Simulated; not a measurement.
# Quasi-harmonic thermodynamics of HgSe (F-43m), part 2 of 4

Aim: the lattice, expansion, heat capacity and bulk modulus of HgSe as it warms.

DFT RPBE, scalar-relativistic, plane waves, PAW.

So far. Step 2 (Probe on a coarse mesh): The start is under 6.8 GPa at this level and looks like a metal on this mesh. The relaxed cell has a = 6.355 Å (conventional setting).

**4. A second relaxation**

The relaxation is run once more from where the first one ended, as the script does after a large change of volume or of the gap, with mesh and occupations reviewed.

input.yaml reads:

```yaml
crystal:
  lattice:
    - [0.0, 3.1774436925, 3.1774436925]
    - [3.1774436925, 0.0, 3.1774436925]
    - [3.1774436925, 3.1774436925, 0.0]
  atoms:
    - { symbol: Hg, position: [0.0, 0.0, 0.0] }
    - { symbol: Se, position: [0.25, 0.25, 0.25] }
kpoints:
  mp_grid: { grid: [12, 12, 12] }
hamiltonian:
  xc: rpbe
scf:
  occupations: { method: gaussian, width: 0.1 }
output:
  forces: true
  stress: true
  eigenvalues: true
  write_density: true
  write_potential: true
  elf: true
  volumetric_format: npy
relax:
  adjacent_minimum: "off"
  f_tol: 0.005
  max_steps: 80
  cell: { stress_tol: 0.05 }
```

On the command line:

```sh
dft run input.yaml --threads 4 --pin off --max-ram 8192MiB --backend cpu --events-out ev --progress --plain --runs-dir out
```

Numbers of over 12 decimals in the logs are rounded to 6 here.

What it wrote:

```text
[...]
Crystal: 2 atoms, lattice volume = 64.160 Å³
Basis set: ecut = 420 eV, 1243 PW (Γ), exchange–correlation on 64×64×64 points (8 copies of the dense FFT grid, shifted against one another)
Bands: 22, of which v1, the nominal top of the filled ones, is band 18 counted from 1 (17 counted from 0)
Symmetry: 24 space group operations
[...]
k-points: 72 of 1728 (time reversal used)
[...]
SCF iter   1: F=—  HF=-19303.651421 eV  |F-HF|=—  |Δ(HF+E_count)|=         —  Δρ=2.38e-3  dr2=4.02e-3  ethr=1.77e-3  ⟨swp⟩=5.5  Hψ=6753  notcnv=0
[...]
SCF iter   6: F=-19303.651704 eV  HF=-19303.651704 eV  |F-HF|=1.06e-7  |Δ(HF+E_count)|=   8.25e-7  Δρ=5.00e-6  dr2=7.62e-9  ethr=2.78e-10  ⟨swp⟩=10.1  Hψ=11312  notcnv=0
SCF 1 converged in 6 iterations: F = -19303.651704 eV  dr2 = 7.62e-9
  Residual-converged pass: ⟨swp⟩=1.0  Hψ=1872  notcnv=0  max |occ|·‖R‖ = 7.1e-9 eV (tolerance 1.0e-8 eV)  dr2=7.62e-9  dr2_onsite=3.25e-10  max |Δocc| = 7.5e-12
[...]
relax step   1: F+E_penalty+E_count = -19303.65170370 eV  Δ(F+E_penalty+E_count) = +0.000e0 eV  max|allowed force component| = 1.064e-16 eV/Å  Δτ_max = 0.0000 Å  P = -0.016 GPa  Ω = 64.160 Å³  (6 SCF iters, dr2 threshold 1.00e-7 eV, accepted)
[...]
SCF iter   1: F=—  HF=-19303.651706 eV  |F-HF|=—  |Δ(HF+E_count)|=         —  Δρ=4.93e-6  dr2=7.37e-9  ethr=1.15e-7  ⟨swp⟩=3.0  Hψ=10779  notcnv=0
eigensolver tolerance schedule: the retry pair's looser diagonalisation over-reported the residual by 5625.22 of it (diagonalisation noise at 0.26 of the residual, at the tolerance the schedule requests for it); recorded, not acted on — ethr = c·dr2/N_el stays at c = 1.0e-1
[...]
SCF iter   2: F=—  HF=-19303.651704 eV  |F-HF|=—  |Δ(HF+E_count)|=   2.57e-6  Δρ=2.66e-6  dr2=2.40e-9  ethr=2.05e-11  ⟨swp⟩=3.0  Hψ=3281  notcnv=0
[...]
SCF iter   5: F=-19303.651704 eV  HF=-19303.651704 eV  |F-HF|=5.82e-11  |Δ(HF+E_count)|=  2.33e-10  Δρ=6.95e-8  dr2=3.12e-12  ethr=1.00e-12  ⟨swp⟩=6.2  Hψ=6712  notcnv=0
SCF 2 converged in 5 iterations: F = -19303.651704 eV  dr2 = 3.12e-12
relax step   2: F+E_penalty+E_count = -19303.65170373 eV  Δ(F+E_penalty+E_count) = -2.780e-8 eV  max|allowed force component| = 7.864e-17 eV/Å  Δτ_max = 0.0000 Å  P = -0.016 GPa  Ω = 64.160 Å³  stress off target by 1.62e-2 GPa  SCF on the basis re-selected at this cell (its energy is not comparable with the rows above)  (5 SCF iters)
[...]
SCF converged after 5 iterations
Free energy (F): -19303.651704 eV
[...]
Internal energy: -19303.651532 eV  (E = F + TS)
E sigma→0 (E₀):  -19303.651618 eV
Entropy (-TS):   -0.000172 eV (-0.086 meV/atom)
Fermi energy:    7.021492 eV
[...]
--- Stress (GPa, compression-positive) ---
       -0.016232      -0.000000      -0.000000
       -0.000000      -0.016232       0.000000
       -0.000000       0.000000      -0.016232
  P = ⅓ Tr σ = -0.0162 GPa (-0.162 kbar)
--- Band table (eV; the first three rows and the last of 72) ---
  k-point 0: bands = [... 14 lower, 1.0018, 5.9753, 6.9417, 6.9417, 6.9417, 12.6442, 12.6442, 12.6442]
  k-point 1: bands = [... 14 lower, 1.0011, 5.5536, 6.8867, 6.8867, 7.2746, 12.4604, 12.7280, 12.7280]
  k-point 2: bands = [... 14 lower, 1.0009, 4.8137, 6.7419, 6.7419, 7.7256, 12.2735, 12.9344, 12.9344]
  k-point 71: bands = [... 14 lower, 1.4259, 2.4029, 4.8928, 5.0420, 10.1787, 12.3254, 13.0353, 14.7423]
--- Relaxed structure (1 steps of the walk, 1 accepted, 1 SCFs on fresh bases) ---
[...]
cell:  # Å, volume = 64.1599 Å³
    - [0.0, 3.1774436925, 3.1774436925]
    - [3.1774436925, 0.0, 3.1774436925]
    - [3.1774436925, 3.1774436925, 0.0]
  atoms:
    - { symbol: Hg, position: [0.0, 0.0, 0.0] }
    - { symbol: Se, position: [0.250000, 0.250000, 0.250000] }
```

It took 5.8 s on 4 threads of Arm Neoverse V1, shared host; peak memory 0.47 GiB; 22 s of CPU time.

Little changed from the start: no atom moved by 0.005 Å and no cell edge by 0.1 %.

Electrostatic potential energy in the ac plane of a cell with a along [110], b along [-110] and c along [001] of the cube at fractional y = 0.000, with atoms of Hg and Se within 0.2 Å of it. With pseudopotentials it is smooth inside the atoms' cores, unlike the true potential.

Ten even steps from '0' (-37 eV) to '9' (12 eV), each cell a mean:
```
0048999998300016999998610
1268876788621148876678841
6788655568876688755557886
9997567658999998657756899
9997567658999999657756999
9998655568999999755557999
9999876789999999976679999
9999999999999999999999999
9999999999999999999999999
9999999999999999999999999
9999999999999999999999999
9999999999999999999999999
9999999999999999999999999
8899999999988899999999998
3589999999853478999999874
0158999998510027999999720
0038999998300006999999600
```
Columns run along a (9.0 Å; values clipped at the 3rd and 97th percentile), rows up along c (6.4 Å), edges of the conventional cell, whose origin can differ from the input's. Atoms in or near the plane, at fractional coordinates: Hg at (0.50, 0.00), Hg at (0.00, 0.00), Se at (0.75, 0.75), Se at (0.25, 0.75).

ELF in the ac plane of a cell with a along [110], b along [-110] and c along [001] of the cube at fractional y = 0.000, with atoms of Hg and Se within 0.2 Å of it. It is the smooth field of the valence electrons, not physical close to the nuclei.

Ten even steps from '_' (0.00) to '@' (0.78), each cell a mean:
```
##**==--==**##**==--==**####++----++####++----**##
**++--==##@@@@@@##==--++**++==--**@@@@@@@@++--==**
==----##@@@@%%@@@@**----==----==%%@@%%%%@@%%==----
::::++@@@@**--**@@%%==::::::--##@@%%====%%@@##--::
..::++@@@@**--**@@@@++::....--##@@%%--==%%@@##--..
__..++%%@@@@%%@@@@%%++..____--##@@@@%%%%@@@@##--__
____--**%%@@@@@@%%**--______..++##@@@@@@@@##++..__
____..--++######++--..________::==**####**==::____
________::------::______________..::----::..______
__________________________________________________
__________________________________________________
__________________________________________________
......______________..........________________....
----::..__________..::--------::..________..::----
++====--..______..--====++++==--::________::--==++
****++--::..__..::--++******++==::..____..--==++**
%%**++--::::--::::--++##%%##**==::::----::::==**##
```
Columns run along a (9.0 Å), rows up along c (6.4 Å), edges of the conventional cell, whose origin can differ from the input's. Atoms in or near the plane, at fractional coordinates: Hg at (0.50, 0.00), Hg at (0.00, 0.00), Se at (0.75, 0.75), Se at (0.25, 0.75).

Valence density in the ac plane of a cell with a along [110], b along [-110] and c along [001] of the cube at fractional y = 0.000, with atoms of Hg and Se within 0.2 Å of it. It is the smooth field of the valence electrons, not physical close to the nuclei.

Ten steps, logarithmic in the rise over the least value, from '_' (0 e/Å³) to '@' (29 e/Å³), each cell a mean:
```
%%##==..............==##%%##++::............::++##
**++::....::::::....::++**++--::..::::::::..::==++
::::....::==**==::....::::::....::--++++--::....::
____..::==%%@@##--::..________..::**@@@@++::..____
______..==%%@@%%--..__________..::**@@@@++::..____
______..::==**==::..____________..--++++--..______
________..::::::..______________....::::....______
__________......____________________....__________
__________________________________________________
__________________________________________________
__________________________________________________
__________________________________________________
__________________________________________________
....__________________......____________________..
==--..______________..--====::..____________..::==
##**--..__________..--**##**==::____________::++**
%%##==..__________..==##%%%%**--..________..--**%%
```
Columns run along a (9.0 Å), rows up along c (6.4 Å), edges of the conventional cell, whose origin can differ from the input's. Atoms in or near the plane, at fractional coordinates: Hg at (0.50, 0.00), Hg at (0.00, 0.00), Se at (0.75, 0.75), Se at (0.25, 0.75).

**5. Relaxing to small residual forces and stress**

The relaxation is repeated with tighter thresholds on force and stress, since phonons are sensitive to what is left; a change of mesh or smearing in the input moves the cell too.

input.yaml, the sections that differ from step 4:

```yaml
scf:
  occupations: { method: methfessel_paxton, width: 0.2 }
output:
  forces: true
  stress: true
  eigenvalues: true
relax:
  adjacent_minimum: "off"
  f_tol: 0.001
  max_steps: 60
  cell: { stress_tol: 0.01 }
# crystal, kpoints, hamiltonian: as in step 4
```

What it wrote:

```text
[...]
Crystal: 2 atoms, lattice volume = 64.160 Å³
Basis set: ecut = 420 eV, 1243 PW (Γ), exchange–correlation on 64×64×64 points (8 copies of the dense FFT grid, shifted against one another)
Bands: 22, of which v1, the nominal top of the filled ones, is band 18 counted from 1 (17 counted from 0)
Symmetry: 24 space group operations
[...]
k-points: 72 of 1728 (time reversal used)
[...]
k-point 71: bands = [... 14 lower, 1.4350, 2.4096, 4.9001, 5.0499, 10.1915, 12.3356, 13.0467, 14.7523]
--- Relaxed structure (2 steps of the walk, 2 accepted, 1 SCFs on fresh bases) ---
[...]
cell:  # Å, volume = 64.1127 Å³
    - [0, 3.176665, 3.176665]
    - [3.176665, 0, 3.176665]
    - [3.176665, 3.176665, 0]
  atoms:
    - { symbol: Hg, position: [0, 0, 0] }
    - { symbol: Se, position: [0.25, 0.25, 0.25] }
[key lines of the parts left out:]
SCF converged after 5 iterations
Free energy (F): -19303.651176 eV
Fermi energy:    6.995100 eV
P = ⅓ Tr σ = 0.0054 GPa (0.054 kbar)
```

It took 7.3 s on 4 threads; peak memory 0.47 GiB.

Little changed from the start: no atom moved by 0.005 Å and no cell edge by 0.1 %.

Numbers from this step:

| Quantity | Value |
| --- | --- |
| pressure | 0.005414 GPa |
| volume per atom | 32.06 Å³ |

The residual pressure is 0.0054 GPa, small enough for phonons.

(Continued in part 3 of 4.)

[Logs are printed without paths, hosts, clocks, repeated set-up lines and the standing remarks that a program may print on its own settings, such as how far it seeks lower states.]

[Hosts, paths, dates, database ids (printed as entryN), source tags and the programs' standing remarks are cut or masked in the printed files.]

[A step with changed settings may run another functional than the one named; its input shows which.]
